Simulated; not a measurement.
# Magnetic state of MnS from several starts, part 2 of 2

Wanted: the moments of MnS and the energy of each order that was tried.

Plane-wave spin-polarised DFT; first run at PBE with U = 4 eV on Mn d; each input names its own settings.

So far, largest site moment (μB): step 2 (start 1: ferro +) 4.50; step 3 (run 2 (antiferro q=(0,1/2,1/2) +−)) 4.48; step 4 (run 3 (antiferro q=(0,0,1/2) +−)) 4.42.

The database entry behind the starting cell differs from later determinations by our own check (an axis about 0.2 % short against later determinations), so it need not match the best structure at ambient conditions.

### 5. Order 4, typed as antiferro q=(0,1/2,1/2) +−

Level of this step: PBE with U = 4 eV on Mn d; plane-wave spin-polarised DFT, collinear, PAW, self-consistent single point; PAW set soft_1.

The same order again, its shells started from the orbital state of the lowest run.

Input file input.yaml:

```yaml
crystal:
  lattice:
    - [0.0, 2.6045, 2.6045]
    - [5.209, 0.0, 5.209]
    - [5.209, 2.6045, 2.6045]
  atoms:
    - { symbol: Mn, position: [0.0, 0.0, 0.0], spin: 4.5 }
    - { symbol: Mn, position: [0.0, 0.5, 0.0], spin: -4.5 }
    - { symbol: S, position: [0.5, 0.0, 0.5] }
    - { symbol: S, position: [0.5, 0.5, 0.5] }
magnetization:
  spin_polarized: true
kpoints:
  mp_grid: { grid: [8, 4, 8] }
hamiltonian:
  xc: pbe
  hubbard:
    occupation_matrices:
      a0_more:
        matrix:
          - [0.9903, 0.0002, 0.0002, 0.0, -0.0003]
          - [0.0002, 0.997, 0.0, 0.0003, 0.0]
          - [0.0002, 0.0, 0.997, -0.0003, 0.0]
          - [0.0, 0.0003, -0.0003, 0.9903, 0.0]
          - [-0.0003, 0.0, 0.0, 0.0, 0.997]
      a0_less:
        matrix:
          - [0.124, -0.0006, -0.0006, 0.0, 0.0011]
          - [-0.0006, 0.0257, 0.0, -0.001, 0.0]
          - [-0.0006, 0.0, 0.0257, 0.001, 0.0]
          - [0.0, -0.001, 0.001, 0.124, 0.0]
          - [0.0011, 0.0, 0.0, 0.0, 0.0257]
    sites:
      - { site: 0, l: d, u_eff: 4.0, starting_ns: [{ spin: up, occupation_matrix: a0_more }, { spin: down, occupation_matrix: a0_less }] }
      - { site: 1, l: d, u_eff: 4.0, starting_ns: [{ spin: up, occupation_matrix: a0_less }, { spin: down, occupation_matrix: a0_more }] }
    projectors: ortho-atomic
  pseudopotentials: { kind: paw, paw: { folder: soft_1 } }
scf:
  occupations: { method: fermi_dirac, width: 0.05 }
  lower_state_search: "off"
checkpoint:
  write: ground.run
  compress: false
  write_wavefunctions: false
  write_every: 100000
```

Launch:

```
$ dft run input.yaml --threads 4 --pin off --max-ram 8192MiB --backend cpu --events-out ev --progress --plain --runs-dir out
```

Numbers of over 12 decimals in the logs are rounded to 6 here.

What it wrote:

```text
[...]
Crystal: 4 atoms, lattice volume = 70.670 Å³
Basis set: ecut = 420 eV, 1393 PW (Γ)
Bands: 31, of which v1, the nominal top of the filled ones, is band 21 counted from 1 (20 counted from 0)
Symmetry: 2 space group operations
k-points: 132 of 256
[...]
Starting moments: Σ|m| = 9 μB on 2 of 4 sites
[...]
Free energy (F): -9602.200201 eV
[...]
Internal energy: -9602.200198 eV  (E = F + TS)
E sigma→0 (E₀):  -9602.200199 eV
Entropy (-TS):   -0.000003 eV (-0.001 meV/atom)
Fermi energy:    10.583137 eV
[...]
--- Specified on-site occupations, and those of the state reported ---
  electrons in the specified blocks: 10.5934 specified, 10.5338 found
[...]
Occupation matrices written to <dir>
[key lines of the parts left out:]
SCF converged after 11 iterations
Magnetization: 0.0000 μB (21.0000 up, 21.0000 down)
```

It took 5.1 s on 4 threads of Arm Neoverse V1, shared host; peak memory 0.77 GiB.

The run ends antiferromagnetic, with moments up to 4.48 μB, 10.7 meV an atom below the first run in free energy.

It ends on the same state as the earlier run of this order.

### 6. Start 5: ferro +

The same order again, its shells started from the orbital state of the lowest run.

Changes to input.yaml since step 5:

```diff
@@ -3,8 +3,6 @@
     - [0.0, 2.6045, 2.6045]
-    - [5.209, 0.0, 5.209]
-    - [5.209, 2.6045, 2.6045]
+    - [2.6045, 0.0, 2.6045]
+    - [2.6045, 2.6045, 0.0]
   atoms:
     - { symbol: Mn, position: [0.0, 0.0, 0.0], spin: 4.5 }
-    - { symbol: Mn, position: [0.0, 0.5, 0.0], spin: -4.5 }
-    - { symbol: S, position: [0.5, 0.0, 0.5] }
     - { symbol: S, position: [0.5, 0.5, 0.5] }
@@ -13,3 +11,3 @@
 kpoints:
-  mp_grid: { grid: [8, 4, 8] }
+  mp_grid: { grid: [8, 8, 8] }
 hamiltonian:
@@ -34,3 +32,2 @@
       - { site: 0, l: d, u_eff: 4.0, starting_ns: [{ spin: up, occupation_matrix: a0_more }, { spin: down, occupation_matrix: a0_less }] }
-      - { site: 1, l: d, u_eff: 4.0, starting_ns: [{ spin: up, occupation_matrix: a0_less }, { spin: down, occupation_matrix: a0_more }] }
     projectors: ortho-atomic
```

What it wrote:

```text
[...]
Crystal: 2 atoms, lattice volume = 35.335 Å³
Basis set: ecut = 420 eV, 701 PW (Γ)
Bands: 17, of which v1, the nominal top of the filled ones, is band 11 counted from 1 (10 counted from 0)
Symmetry: 4 space group operations
k-points: 150 of 512
[...]
Starting moments: Σ|m| = 4.5 μB on 1 of 2 sites
[...]
Free energy (F): -4801.078607 eV
[...]
Internal energy: -4801.078605 eV  (E = F + TS)
E sigma→0 (E₀):  -4801.078606 eV
Entropy (-TS):   -0.000002 eV (-0.001 meV/atom)
Fermi energy:    10.606538 eV
[...]
--- Specified on-site occupations, and those of the state reported ---
  electrons in the specified blocks: 5.2967 specified, 5.2607 found
[...]
Occupation matrices written to <dir>
[key lines of the parts left out:]
SCF converged after 10 iterations
Magnetization: 5.0000 μB (13.0000 up, 8.0000 down)
```

Elapsed: 3.7 s, on 4 threads; peak memory 0.49 GiB; 13 s of CPU time.

The run ends ferromagnetic, with moments up to 4.50 μB.

It ends on the same state as the earlier run of this order.

### 7. Energies of the orders

Lowest of the starts tried; no proof of the ground state. Ranking, by row:

```
               typed order        final state  order kept  energy over the lowest (meV an atom)  energy (meV a magnetic atom)  largest moment (μB)  net moment (μB a cell)  atoms
  antiferro q=(0,0,1/2) +-  antiferromagnetic         yes                                     0                             0                4.417                       0      4
antiferro q=(0,1/2,1/2) +-  antiferromagnetic         yes                                 19.01                         38.02                4.479                       0      4
                   ferro +      ferromagnetic         yes                                 29.76                         59.52                4.502                       5      2
```

### 8. Against a Heisenberg model

Couplings from a run on the lowest state (constrained moments), for some of the shells:

```
 pair  distance (Å)  mean J (meV)  range within the shell (meV)
Mn–Mn          3.68        -0.863                        0.0072
Mn–Mn          5.21         -2.69                             0
Mn–Mn          6.38        -0.102                         0.021
Mn–Mn          7.37        -0.240                         0.018
Mn–Mn          8.24       -0.0832                        0.0052
Mn–Mn          9.02       -0.0211                             0
Mn–Mn          9.75        1.8e-4                             0
Mn–Mn         10.42        0.0233                             0
```

With E = −Σ J e·e over ordered pairs, summed pair by pair out to 11.05 Å, the orders cost (meV a magnetic atom):

```
               typed order  self-consistent  from the couplings
  antiferro q=(0,0,1/2) +-              0.0                 0.0
antiferro q=(0,1/2,1/2) +-             38.0                27.9
                   ferro +             59.5                47.8
```

### 9. Outcome

* lowest state found: antiferromagnetic (typed antiferro q=(0,0,1/2) +−)
* largest site moment in that state: 4.42 μB
* net moment a cell in that state: 0 μB
* next state: antiferromagnetic, 38.0 meV a magnetic atom higher

Of the runs that finished, the antiferromagnetic state from the start «antiferro q=(0,0,1/2) +−» lies lowest, with moments up to 4.42 μB, 38 meV a magnetic atom below the next, another antiferromagnetic state. The moments on Mn change by no more than 2 % between the orders, so they keep their size. The couplings rank the orders as the self-consistent runs do; the largest miss is 11.7 meV, on an order at 59.5 meV.

What this leaves open: Only the starts of this study were tried; further patterns, canted and longer-period orders are not in the ranking. The cell is a database entry; whether it is the phase that this substance takes at low temperature was not checked, so the results belong to this structure alone. The program's own search for lower states was off in the run that this rests on. The orders may have ended in unlike orbital states under U, so the ranking may not be one of magnetic orders alone and the state may not be the lowest.

[Logs and program files are shortened in this print: banners, set-up blocks, solver, clock and traceback lines can be left out without a mark of their own.]

[Logs are printed without paths, hosts, clocks, repeated set-up lines and the standing remarks that a program may print on its own settings, such as how far it seeks lower states.]

[Hosts, paths, dates, database ids (printed as entryN), source tags and the programs' standing remarks are cut or masked in the printed files.]

[Where a cell is said to come from a database of computed structures, the database is the Materials Project.]
